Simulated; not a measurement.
# The substitutional impurity Sb_F in MgF2 (P4_2/mnm) at charge +1, part 2 of 2

Wanted: the geometry of Sb_F at charge +1 in MgF2 (P4_2/mnm), and the states that it brings. We take a cell of 72 host atoms with 1 F taken out and 1 Sb put in.

Plane-wave PAW DFT, PBEsol; relaxation and single points of a defect supercell at fixed charge in a uniform background.

So far: The starting structure; Relaxation, PBEsol.

## (3) Single point on the relaxed structure

Level of this step: plane-wave PAW DFT, PBEsol; single point of a charged defect supercell on the structure relaxed with PBEsol; PAW set soft_1.

Defect states can disperse in a cell of this size, so the energy is taken again at a 2×2×2 shifted mesh, on the relaxed structure. This run also reports how far each state near the gap is spread, and the spin density at the nuclei.

The sampling is now a 2×2×2 shifted mesh.

The input, qp1_M3.point/input.yaml:

```yaml
crystal:
  checkpoint: "../qp1_M3.relax.run"
  host: checkpoint
total_charge: 1
basis:
  ecutwfc: 420
  xc_grid: 2
hamiltonian:
  xc: pbesol
  pseudopotentials: { kind: paw, paw: { folder: soft_1 }, xc_functional: pbe }
kpoints:
  mp_grid: { grid: [2, 2, 2], shift: [0.5, 0.5, 0.5] }
magnetization:
  spin_polarized: true
  initial_magnetization: 3
  spin_locking: { lock_magnetization: hard }
scf:
  occupations: { method: fermi_dirac, width: 0.01 }
  max_iter: 100
output:
  forces: true
  eigenvalues: true
  charged_corrections:
    epsilon: [2.03, 2.03, 2.06]
    static_epsilon: [5.73, 5.73, 4.84]
    defect_position: [0.401731, 0.598269, 0.5]
  eigenstates: { localisation: true }
  populations: true
  efg: {}
checkpoint:
  read: "../qp1_M3.relax.run"
  write: "../qp1_M3.point.run"
  compress: false
  write_wavefunctions: false
  write_every: 100000
```

Launch:

```
> dft run input.yaml --threads 4 --pin off --max-ram 15073MiB --backend cpu --events-out ev --progress --plain --runs-dir out
```

Numbers of over 12 decimals in the logs are rounded to 6 here.

The program printed:

```text
[...]
crystal.checkpoint: the structure is that of <dir>, a `relax` run, at its step 18: its result, under pbesol at a charge of 1 e; 72 atoms read, 0 with a starting moment; crystal.structure_sha256 for this input is
Sb: output.efg is read without spin–orbit coupling, which moves field gradients at and beside such atoms by some per cent and up to a factor of two; PAW files take it under magnetization.noncollinear and magnetization.spin_orbit
[...]
Crystal: 72 atoms, lattice volume = 791.292 Å³
Basis set: ecut = 420 eV, 15483 PW (Γ), exchange–correlation on 128×128×128 points (8 copies of the dense FFT grid, shifted against one another)
Bands: 365, of which v1, the nominal top of the filled ones, is band 292 counted from 1 (291 counted from 0)
Symmetry: 1 space group operations
[...]
k-points: 4 of 8 (time reversal used)
[...]
Stability of the state it starts from, as read at its close in the collinear treatment: not read negative (Ritz values of 1 − χ₀K, real part plus size of imaginary part, from 1.0 to 1.4, by its mixing steps under no symmetry); [...]
Starting moments: Σ|m| = 3 μB on 72 of 72 sites; this step starts from the density that it was given
[...]
iter 1 solved again at ethr=6.89e-8 eV; its pass at ethr=3.10e-3 eV (dr2=4.02e-4 eV) is discarded
[...]
SCF iter   5: F=-90037.084255 eV  HF=-90037.084255 eV  |F-HF|=3.49e-10  |Δ(HF+E_count)|=   6.07e-9  Δρ=3.06e-7 (↑3.06e-7 ↓2.87e-7)  dr2=1.27e-9  dr2_m=1.70e-10  M=3.000 μB ∫|m|=3.031 μB  ethr=1.24e-12  ⟨swp⟩=3.0  Hψ=6888  notcnv=0
SCF 1 converged in 5 iterations: F = -90037.084255 eV  dr2 = 1.27e-9
[...]
SCF converged after 5 iterations
Magnetization: 3.0000 μB (293.0000 up, 290.0000 down)
Absolute magnetization: 3.0356 μB (∫|ρ↑−ρ↓|, with the PAW one-centre terms)
[...]
Per-site moments (μB) at R_I (Å): [(0.000350864, 0.814698), (2.0342675019317297e-5, 0.815490), (0.000390229, 0.819105), [... 69 left out ...]
Free energy (F): -90037.084255 eV
[...]
Internal energy: -90037.084255 eV  (E = F + TS)
E sigma→0 (E₀):  -90037.084255 eV
Fermi energy:    7.184643 (↑ 8.527981, ↓ 5.185679) eV
[...]
--- Forces (eV/Å), atoms counted from 1 ---
  atom   1  Mg    -0.00427927    -0.00228256    -0.00368613
  atom   2  Mg    -0.00210072     0.00283626    -0.00038303
  [... 6 atoms left out ...]
  atom   9  F      0.00277923     0.00214858     0.00282643
  [... 5 atoms left out ...]
  atom  15  F      0.00317289     0.00416238    -0.00430869
  [... 6 atoms left out ...]
  atom  22  F     -0.00153004     0.00199396    -0.00011782
  [... 5 atoms left out ...]
  atom  28  Sb    -0.00331704    -0.00469659     0.00333902
  [... 5 atoms left out ...]
  atom  34  F     -0.00078294     0.00263627     0.00056408
  [... 13 atoms left out ...]
  atom  48  F     -0.00530664     0.00689566    -0.00024780
  [... 13 atoms left out ...]
  atom  62  Mg     0.00071688    -0.00215754     0.00123001
  [... 2 atoms left out ...]
  atom  65  F     -0.00113064    -0.00068106    -0.00054294
  [... 2 atoms left out ...]
  atom  68  Mg     0.00046085    -0.00105444    -0.00114317
  [... 2 atoms left out ...]
  atom  71  F     -0.00026887    -0.00039297     0.00075251
  [... 1 atom left out ...]
  max |Σ_I F_I| component: 8.44e-6 eV/Å
--- PAW observables at the nuclei: V_zz in 10²¹ V/m², potentials from the cell's mean, atoms counted from 1 ---
  [... 16 lines on atoms farther from the defect left out ...]
  atom   9  F  V_zz =    -5.240156   η = 0.3457   by run symmetry: allowed
            electrostatic potential = -735.698914 V   contact ρ = 3115.093997 e/Å³   contact ρ_s (e/Å³): all electrons +0.440513, valence +0.506153
  [... 10 lines on atoms farther from the defect left out ...]
  atom  15  F  V_zz =    -5.239670   η = 0.3453   by run symmetry: allowed
[...]
atom  22  F  V_zz =    -5.310300   η = 0.6141   by run symmetry: allowed
[...]
atom  28  Sb V_zz =    +5.365453   η = 0.1112   by run symmetry: allowed
[...]
atom  34  F  V_zz =    -5.310108   η = 0.6142   by run symmetry: allowed
[...]
atom  48  F  V_zz =    -5.510631   η = 0.1277   by run symmetry: allowed
[...]
atom  62  Mg V_zz =    +0.705379   η = 0.1706   by run symmetry: allowed
[...]
atom  65  F  V_zz =    -4.825468   η = 0.2857   by run symmetry: allowed
[...]
atom  68  Mg V_zz =    +0.705312   η = 0.1714   by run symmetry: allowed
[...]
atom  71  F  V_zz =    -4.825945   η = 0.2860   by run symmetry: allowed
[...]
F Makov-Payne    = n/a  (the rows are of the electrons' constant alone; dft place-levels tells what screens the charge)
[...]
--- Band table (eV; the first three rows and the last of 8) ---
[...]
[... further k-points left out ...]
--- Löwdin populations: 72 sites ---
  site symbol       q [e]    m [muB]
     0     Mg      8.3423     0.0009
     1     Mg      8.3415     0.0001
  [... 6 atoms left out ...]
     8      F      7.7641     0.0215
  [... 5 atoms left out ...]
    14      F      7.7641     0.0214
  [... 6 atoms left out ...]
    21      F      7.7675     0.0181
  [... 5 atoms left out ...]
    27     Sb     14.9996     2.3822
  [... 5 atoms left out ...]
    33      F      7.7675     0.0181
  [... 13 atoms left out ...]
    47      F      7.7675     0.0160
  [... 13 atoms left out ...]
    61     Mg      8.3835     0.0386
  [... 2 atoms left out ...]
    64      F      7.7718     0.0102
  [... 2 atoms left out ...]
    67     Mg      8.3835     0.0386
  [... 2 atoms left out ...]
    70      F      7.7718     0.0102
  [... 1 atom left out ...]
  spilling = 0.004330 (of n_electrons = 583.000000)
```

Wall time 2 min (4 threads of Intel Xeon Platinum 8175M at 2.50GHz (Skylake/Cascade Lake), shared host); peak memory 5.5 GiB.

Reading the cycles: dr2 is the Hartree energy of the density residual (eV), the measure of convergence; HF is the Harris–Foulkes estimate of the energy, which meets the free energy F at convergence.

Under PBEsol at a 2×2×2 shifted mesh the largest force component on this structure is 0.01 eV/Å.

States next to the filling edge at the first k-point, on the run's own zero (eigenstates.tsv). The participation number counts the atoms that a state is spread over, of 72; bands count from 0.

| spin | band | energy (eV) | occupation | participation | largest share on | share |
| --- | --- | --- | --- | --- | --- | --- |
| down | 284 | 2.367 | 1.00 | 19.5 | F58 | 0.12 |
| down | 285 | 2.438 | 1.00 | 20.5 | F41 | 0.11 |
| down | 286 | 2.547 | 1.00 | 10.0 | F35 | 0.18 |
| down | 287 | 2.615 | 1.00 | 5.2 | F29 | 0.35 |
| down | 288 | 2.636 | 1.00 | 9.8 | F35 | 0.25 |
| down | 289 | 2.824 | 1.00 | 7.4 | F29 | 0.24 |
| down | 290 | 7.551 | 0.00 | 3.7 | Sb28 | 0.50 |
| down | 291 | 8.240 | 0.00 | 3.6 | Sb28 | 0.50 |
| down | 292 | 8.262 | 0.00 | 3.3 | Sb28 | 0.53 |
| down | 293 | 10.294 | 0.00 | 63.4 | Sb28 | 0.03 |
| down | 294 | 11.417 | 0.00 | 56.6 | F11 | 0.04 |
| up | 287 | 2.514 | 1.00 | 10.2 | F29 | 0.23 |
| up | 288 | 2.554 | 1.00 | 5.4 | F35 | 0.37 |
| up | 289 | 2.666 | 1.00 | 16.0 | F29 | 0.15 |
| up | 290 | 6.097 | 1.00 | 3.6 | Sb28 | 0.51 |
| up | 291 | 6.806 | 1.00 | 3.1 | Sb28 | 0.55 |
| up | 292 | 6.819 | 1.00 | 3.5 | Sb28 | 0.52 |
| up | 293 | 10.236 | 0.00 | 64.5 | F17 | 0.03 |
| up | 294 | 11.370 | 0.00 | 56.4 | F11 | 0.04 |
| up | 295 | 11.477 | 0.00 | 58.7 | F18 | 0.03 |
| up | 296 | 11.604 | 0.00 | 57.2 | F45 | 0.04 |
| up | 297 | 12.302 | 0.00 | 55.6 | F17 | 0.03 |

Under PBEsol at the first k-point of a 2×2×2 shifted mesh, the highest filled state is spin up, spread over 3 of 72 atoms, and the lowest empty one, 0.73 eV above it, is spin down, spread over 4 of 72 atoms.

Valence electrons by atom (Löwdin), nearest atoms first, with the excess over far atoms of the same element, which can also hold differences between inequivalent host sites (the log counts sites from 0):

| atom | distance from the centre (Å) | electrons | excess |
| --- | --- | --- | --- |
| Sb28 | 0.82 | 15.000 | - |
| Mg62 | 2.24 | 8.384 | 0.041 |
| Mg68 | 2.25 | 8.384 | 0.041 |
| F48 | 2.59 | 7.767 | -0.006 |
| F65 | 2.84 | 7.772 | -0.002 |
| F71 | 2.84 | 7.772 | -0.002 |
| F9 | 2.91 | 7.764 | -0.009 |
| F15 | 2.92 | 7.764 | -0.009 |

The largest moments in the atoms' spheres: Sb28 0.75, F29 0.09, F35 0.09, F33 0.04, F27 0.04, F12 0.03 μB.

Isotropic hyperfine couplings from the contact spin densities (Fermi contact term with core polarisation, no dipolar part), the largest:

| atom | isotope | distance from the centre (Å) | contact spin density (e/Å³) | A (MHz) |
| --- | --- | --- | --- | --- |
| F29 | 19F | 3.13 | 1.06 | 221.3 |
| F35 | 19F | 3.13 | 1.06 | 220.6 |
| Sb28 | 121Sb | 0.82 | 3.37 | 179.5 |
| F33 | 19F | 3.12 | 0.653 | 135.7 |
| F27 | 19F | 3.11 | 0.653 | 135.6 |
| F9 | 19F | 2.91 | 0.441 | 91.5 |
| F15 | 19F | 2.92 | 0.440 | 91.4 |
| F12 | 19F | 3.49 | 0.435 | 90.5 |
| F22 | 19F | 3.06 | 0.397 | 82.5 |
| F34 | 19F | 3.07 | 0.397 | 82.5 |

## (4) Outcome

| Property | Result |
| --- | --- |
| charge | +1 |
| total moment | 3.00 μB, locked in the input |
| energy over the lowest state of this charge, uncorrected | 0.41 eV |
| energy gained in the first finished relaxation of this state as set up | 10.87 eV, from the randomly displaced start |
| largest displacement from the ideal sites | 1.94 Å |
| neighbours of Sb28 | F 2.51, F 2.51, Mg 2.82, Mg 2.82, F 2.85, F 2.85 Å |
| move of Sb28 off its site | 0.82 Å |
| highest filled state at the first k-point | spin up, spread over 3 of 72 atoms |
| lowest empty state at the first k-point | 0.73 eV above it, spin down, spread over 4 of 72 atoms |
| largest contact hyperfine coupling | 221 MHz (19F, F29) |

In words: At charge +1 the cell relaxes by 10.87 eV from its start (a figure that depends in part on that start) in its first finished relaxation; after the last one (PBEsol) atoms stand up to 1.94 Å from the ideal sites; at the first k-point the highest filled state is spread over 3 of 72 atoms and the lowest empty one lies 0.73 eV above it. Another run of this charge, with another spin or start, lies 0.41 eV lower under PBEsol at a 2×2×2 shifted mesh, so this is not the ground state. The energy fell by 10.868 eV from the randomly displaced start; against the sites as typed, Mg25 ends farthest off, by 1.94 Å, once the mean shift is taken out. Sb28 ends 0.82 Å from where it was put, so the defect's name tells the start alone. Keep in mind: PBEsol makes the gap too small and tends to spread out bound carriers; spin–orbit coupling, which can matter with heavy atoms, is left out.

[Logs are printed without paths, hosts, clocks, repeated set-up lines and the standing remarks that a program may print on its own settings, such as how far it seeks lower states.]

[Hosts, paths, dates, database ids (printed as entryN), source tags and the programs' standing remarks are cut or masked in the printed files.]

[A defect's name tells the site on which it was built; relaxed atoms can leave that site.]

[For some hosts the program warned that the k-mesh of the response run may be too coarse for force constants and the static dielectric constant; such warnings are not shown here.]
